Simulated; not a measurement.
```
Doping InPd (Pm-3m) with electrons and holes
1.0
     3.30758    0.00000    0.00000
     0.00000    3.30758    0.00000
     0.00000    0.00000    3.30758
In Pd
1 1
Direct
  0.00000 0.00000 0.00000
  0.50000 0.50000 0.50000
# method: DFT PBE, scalar-relativistic, plane waves, PAW; PAW set soft_1
# program: unnamed code
# settings of one run: cutoff 420 eV, 6×6×6 k-mesh, Methfessel-Paxton occupations, smearing width 0.2 eV, 12×12×12 scattering mesh, 2×2×2 q-mesh, PAW set soft 1
# cost: 9 runs, 2.4 min in all on 4 threads of Intel Xeon Platinum 8488C (Sapphire Rapids), shared host (the runs of this entry)
# notes: The program’s warnings: eigensolver not converged. The resistivity is not converged: the component that moves most changes by 16 % between the two finest meshes at 300 K. In the run quoted no mode is imaginary at the wavevectors of the 2×2×2 mesh; wavevectors off that mesh are interpolated. Only scattering by harmonic phonons counts; impurities, grain boundaries and thermal expansion are left out.
# run: PBE, q 2×2×2, k 6×6×6, scattering 12×12×12
# coupling constant λ: 0.540
# log mean phonon energy ħω_log: 8.73 meV
# states at the Fermi level: 0.391 states/eV/spin/cell
# resistivity at 300 K: 13.1 μΩ cm
# Drude plasma energy: 7.20 eV
# resistivity times mean free path: 9.64 × 10⁻¹⁶ Ω m²
# Hall coefficient at 300 K: 5.7 × 10⁻¹¹ m³/C
# change between its two finest scattering meshes: λ 6 %, resistivity at 300 K 16 %
# time of that run: 20 s
# -0.4 electrons a cell: N(E_F), λ, ρ(300 K): 0.412 states/eV a spin, 0.403, 10.8 μΩ cm
# -0.2 electrons a cell: N(E_F), λ, ρ(300 K): 0.369 states/eV a spin, 0.397, 10.8 μΩ cm
# -0.1 electrons a cell: N(E_F), λ, ρ(300 K): 0.366 states/eV a spin, 0.436, 11.5 μΩ cm
# +0 electrons a cell: N(E_F), λ, ρ(300 K): 0.391 states/eV a spin, 0.540, 13.1 μΩ cm
# +0.1 electrons a cell: N(E_F), λ, ρ(300 K): 0.394 states/eV a spin, 0.541, 13.5 μΩ cm
# +0.2 electrons a cell: N(E_F), λ, ρ(300 K): 0.329 states/eV a spin, 0.450, 12.3 μΩ cm
# +0.4 electrons a cell: N(E_F), λ, ρ(300 K): 0.240 states/eV a spin, 0.372, 11.0 μΩ cm
```

[Logs are printed without paths, hosts, clocks, repeated set-up lines and the standing remarks that a program may print on its own settings, such as how far it seeks lower states.]

[Hosts, paths, dates, database ids (printed as entryN), source tags and the programs' standing remarks are cut or masked in the printed files.]
